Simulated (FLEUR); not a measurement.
# GdP: exchange couplings by hand from total energies

Can a spin model with one coupling foretell the energy of a further order of GdP?

Program: FLEUR MaX-R8.1. Level of theory: PBE with U = 6 eV on Gd f; all-electron FLAPW, Dirac cores, scalar-relativistic bands. Results are calculated unless marked as measured.

## (1) Set-up

The structure is cubic, space group Fm-3m (No. 225). Conventional cell: a = 5.740 Å, b = 5.740 Å, c = 5.740 Å, α = 90.00°, β = 90.00°, γ = 90.00°. Nearest to Gd lie 6 P at 2.87 Å. P has 6 Gd at 2.87 Å nearest. Farther neighbours are not listed.

Coordinates:

```cif
data_structure
_symmetry_space_group_name_H-M 'P 1'
_symmetry_Int_Tables_number 1
_cell_length_a 4.0587
_cell_length_b 4.0587
_cell_length_c 4.0587
_cell_angle_alpha 60.000
_cell_angle_beta 60.000
_cell_angle_gamma 60.000
_cell_volume 47.28
loop_
_atom_site_label
_atom_site_type_symbol
_atom_site_fract_x
_atom_site_fract_y
_atom_site_fract_z
_atom_site_occupancy
Gd1 Gd 0.00000 0.00000 0.00000 1
P2 P 0.50000 0.50000 0.50000 1
```

The cell comes from a database of computed structures and need not be the stable phase.

## (2) The parallel order

All energies count from this run. The U counters the self-interaction that shrinks the moments of a localised shell.

The file n_mmp_mat seeds the f occupations with whole cubic orbitals by Hund's first rule, so that the U acts from the first pass. inpgen writes inp.xml from crystal.txt; cutoffs, mixing, functional, smearing and local orbitals are then set in the file. The k list default-1 (kpts.xml, not shown) is a Γ-centred 10×10×10 mesh; where the ranks do not divide the number of points, some are split in two of half the weight.

inp.xml reads:

```
<?xml version="1.0" encoding="UTF-8" standalone="no"?>
<fleurInput fleurInputVersion="0.39">
   <comment>
      GdP
   </comment>
   <calculationSetup>
      <cutoffs Kmax="3.6" Gmax="10.8" GmaxXC="10.8" numbands="0"/>
      <scfLoop itmax="120" minDistance="0.0001" maxIterBroyd="15" imix="Anderson" alpha="0.05" precondParam="0.0" spinf="2.0" sdNocoIR="T"/>
      <coreElectrons ctail="T" frcor="F" kcrel="0" coretail_lmax="0"/>
      <xcFunctional name="pbe" relativisticCorrections="F"/>
      <magnetism jspins="2"/>
      <soc l_soc="F" theta="0.0" phi="0.0" spav="F"/>
      <expertModes spex="0" secvar="F"/>
      <geometryOptimization l_f="F" forcealpha="1.0" forcemix="BFGS" epsdisp="0.00001" epsforce="0.00001"/>
      <ldaU l_linMix="F" mixParam="0.05" spinf="1.0"/>
   </calculationSetup>
   <cell>
      <bzIntegration valenceElectrons="23.0" mode="hist" fermiSmearingEnergy="0.00183747">
         <kPointListSelection listName="default-1"/>
         <xi:include xmlns:xi="http://www.w3.org/2001/XInclude" href="kpts.xml"> </xi:include>
      </bzIntegration>
      <xi:include xmlns:xi="http://www.w3.org/2001/XInclude" href="sym.xml"> </xi:include>
      <bulkLattice scale="1.0">
         <bravaisMatrix>
            <row-1>    0.0000000000000000     5.4233959069468174     5.4233959069468174</row-1>
            <row-2>    5.4233959069468174     0.0000000000000000     5.4233959069468174</row-2>
            <row-3>    5.4233959069468174     5.4233959069468174     0.0000000000000000</row-3>
         </bravaisMatrix>
      </bulkLattice>
   </cell>
   <atomSpecies>
      <species name="Gadolinium7.000" element="Gd" atomicNumber="64">
         <mtSphere radius="2.8" gridPoints="925" logIncrement="0.014"/>
         <atomicCutoffs lmax="10" lnonsphr="8"/>
         <electronConfig flipSpins="F">
            <coreConfig>(1s1/2) (2s1/2) (2p1/2) (2p3/2) (3s1/2) (3p1/2) (3p3/2) (4s1/2) (3d3/2) (3d5/2) (4p1/2) (4p3/2) (4d3/2) (4d5/2)</coreConfig>
            <valenceConfig>(5s1/2) (5p1/2) (5p3/2) (6s1/2) (4f5/2) (4f7/2) (5d3/2) (5d5/2)</valenceConfig>
            <stateOccupation state="(4f5/2)" spinUp="2.5" spinDown="0.5"/>
            <stateOccupation state="(4f7/2)" spinUp="4.0" spinDown="0.0"/>
            <stateOccupation state="(5d3/2)" spinUp="0.4" spinDown="0.0"/>
            <stateOccupation state="(5d5/2)" spinUp="0.6" spinDown="0.0"/>
         </electronConfig>
         <energyParameters s="6" p="6" d="5" f="4"/>
         <ldaU l="3" U="6.0" J="0.0" l_amf="F"/>
         <lo type="SCLO" l="0" n="5" eDeriv="0"/>
         <lo type="SCLO" l="1" n="5" eDeriv="0"/>
      </species>
      <species name="Phosphorous (P)" element="P" atomicNumber="15">
         <mtSphere radius="2.09" gridPoints="691" logIncrement="0.017"/>
         <atomicCutoffs lmax="8" lnonsphr="6"/>
         <electronConfig flipSpins="F">
            <coreConfig>(1s1/2) (2s1/2) (2p1/2) (2p3/2)</coreConfig>
            <valenceConfig>(3s1/2) (3p1/2) (3p3/2)</valenceConfig>
            <stateOccupation state="(3p1/2)" spinUp="0.500000" spinDown="0.500000"/>
            <stateOccupation state="(3p3/2)" spinUp="1.000000" spinDown="1.000000"/>
         </electronConfig>
         <energyParameters s="3" p="3" d="3" f="4"/>
      </species>
   </atomSpecies>
   <atomGroups>
      <atomGroup species="Gadolinium7.000">
         <relPos label="                   1">.0000000000 .0000000000 .0000000000</relPos>
         <force calculate="T" relaxXYZ="TTT"/>
      </atomGroup>
      <atomGroup species="Phosphorous (P)">
         <relPos label="                   2">1.000/2.000 1.000/2.000 1.000/2.000</relPos>
         <force calculate="T" relaxXYZ="TTT"/>
      </atomGroup>
   </atomGroups>
   <output dos="F" band="F" slice="F">
      <bandDOS minEnergy="-.5*Htr" maxEnergy="0.5*Htr" sigma="0.015" storeEVData="T"/>
      <plotting iplot="0" polar="F">
         <plot TwoD="T" vec1="  1.0  0.0  0.0" vec2="  0.0  1.0  0.0" vec3="  0.0  0.0  1.0" zero="  0.0  0.0  0.0" file="plot"/>
      </plotting>
      <moessbauerParams electricFieldGradient="F" isomerShift="F" coreHyperfine="F" valenceHyperfine="F"/>
   </output>
</fleurInput>
```

crystal.txt reads:

```
GdP
&input film=F cartesian=F /
0.00000000000  2.86993751970  2.86993751970
2.86993751970  0.00000000000  2.86993751970
2.86993751970  2.86993751970  0.00000000000
1.8897261246
1.0 1.0 1.0

2
64 0.00000000000  0.00000000000  0.00000000000 : 7.000
15 0.50000000000  0.50000000000  0.50000000000

&kpt div1=10 div2=10 div3=10 gamma=T /
```

The run is started by

```
$ OMP_NUM_THREADS=1 inpgen -f crystal.txt > inpgen.log  # inp.xml is then edited as shown
$ OMP_NUM_THREADS=1 mpirun -n 4 fleur_MPI > fleur.log
```

Output:

```text
Welcome to FLEUR        (www.flapw.de)
      MaX-Release 8.1          (www.max-centre.eu)

 ========== k-point set info ==========
 Selected k-point list: default-1
 k-point list type: mesh
 0 x 0 x 0
 Number of k points: 48

 [... set-up left out ...]
 Iteration:     1   Distance:      22.65869471 me/bohr^3
 Iteration:     2   Distance:      21.72588197 me/bohr^3
 Iteration:     3   Distance:       7.90693628 me/bohr^3
 Iteration:     4   Distance:       4.64675693 me/bohr^3
 Iteration:     5   Distance:       1.63502402 me/bohr^3
[...]
[... left out ...]
            <freeEnergy value="-11622.7702263666"/>
            <extrapolationTo0K value="-11622.7701945366"/>
         </totalEnergy>
         [... left out ...]
         <ldaUDensityMatrixConvergence>
            <distance spin="1" distance="0.000000"/>
            <distance spin="2" distance="0.000001"/>
         </ldaUDensityMatrixConvergence>
         <densityConvergence units="me/bohr^3">
            <chargeDensity spin="1" distance="0.0000519764"/>
            <chargeDensity spin="2" distance="0.0000480986"/>
            <overallChargeDensity distance="0.0000849601"/>
            <spinDensity distance="0.0000530267"/>
         </densityConvergence>
      </iteration>
```

Elapsed: 20 s, on 4 MPI ranks of Intel Xeon Platinum 8259CL at 2.50GHz (Skylake/Cascade Lake), shared host; peak memory 0.26 GiB; 78 s of CPU time.

Spin moment in the muffin-tin sphere by atom:

| atom | spin moment in the muffin-tin sphere (μB) |
| --- | --- |
| Gd1 | 7.05 |
| P2 | -0.07 |

Numbers from this step:

| Property | Result |
| --- | --- |
| free energy | -316271.6899 eV |
| program's band gap on this mesh (in a metal only a level spacing) | 0 eV |
| magnetization | 7.002 μB |
| final state | ferromagnetic, with opposed induced moments |

After 15 cycles the largest moment stands at 7.05 μB.

## (3) The orders used for the fit

The other orders were run with the same settings, on meshes that hold the same points. Free energies are divided by the number of Gd atoms; q is in fractions of the reciprocal vectors of the first run's cell.

| order | atoms | mesh | free energy (eV) | eV per Gd | largest moment (μB) |
| --- | --- | --- | --- | --- | --- |
| F + | 2 | 10×10×10 | -316271.6899 | -316271.6899 | 7.05 |
| AF q=(0,0,1/2) +- | 4 | 10×10×5 | -632543.3943 | -316271.6972 | 7.08 |

## (4) Counting neighbours

With E = −Σ J e_i·e_j over ordered pairs of unit vectors, turning a neighbour from parallel to opposed costs 2J a Gd atom. So an order lies 2 Σ n J over the parallel one, n being the opposed neighbours in each shell.

| shell | distance (Å) | neighbours | opposed in AF q=(0,0,1/2) +- | opposed in AF q=(0,1/2,1/2) +- |
| --- | --- | --- | --- | --- |
| J1 | 4.06 | 12 | 6 | 8 |
| J2 | 5.74 | 6 | 6 | 0 |

Only J1 is kept.

## (5) Solving

```
2 × 6 × J1 = -7.3 meV    (AF q=(0,0,1/2) +-)
J1 = -0.61 meV
```

## (6) The test

The couplings now give the orders that were left out:

```
2 × 8 × (-0.61) = -9.8 meV    (AF q=(0,1/2,1/2) +-)
```

The runs themselves:

| order | atoms | mesh | free energy (eV) | eV per Gd | largest moment (μB) | over the parallel order (meV) | foretold (meV) |
| --- | --- | --- | --- | --- | --- | --- | --- |
| AF q=(0,1/2,1/2) +- | 4 | 10×5×10 | -632543.3852 | -316271.6926 | 7.07 | -2.7 | -9.8 |

## (7) One more shell

One try is to add the next shell, though changing moments can also cause the miss. Both differences then fix both couplings, and no order is left for a test.

```
2 × 6 × J1 + 2 × 6 × J2 = -7.3 meV    (AF q=(0,0,1/2) +-)
2 × 8 × J1 = -2.7 meV    (AF q=(0,1/2,1/2) +-)
J1 = -0.17 meV
J2 = -0.44 meV
```

## (8) Summary of results

```yaml
effective_coupling_of_the_reversed_pairs_counted_on_j1_gd_gd_at_4p06_a: -0.61 meV
largest_miss_on_the_orders_left_out: 7.1 meV
j1_with_two_shells: -0.17 meV
j2_with_two_shells: -0.44 meV
```

The model misses the order left out by 7.1 meV, 97 % of the largest distance from the parallel order, so it fails: these couplings alone don't describe the crystal. With the next shell added the couplings are J1 = -0.17 and J2 = -0.44 meV, untested. The largest moments of the orders differ by 0.48 % of the greatest. One difference fixes one number: it sums all reversed shells and need not be the coupling of the nearest one, even in sign. The f shell is half filled, so the spin-only picture is fair.

[Logs and program files are shortened in this print: banners, set-up blocks, solver, clock and traceback lines can be left out without a mark of their own.]

[Logs are printed without paths, hosts, clocks, repeated set-up lines and the standing remarks that a program may print on its own settings, such as how far it seeks lower states.]

[Hosts, paths, dates, database ids (printed as entryN), source tags and the programs' standing remarks are cut or masked in the printed files.]

[Where a cell is said to come from a database of computed structures, the database is the Materials Project.]
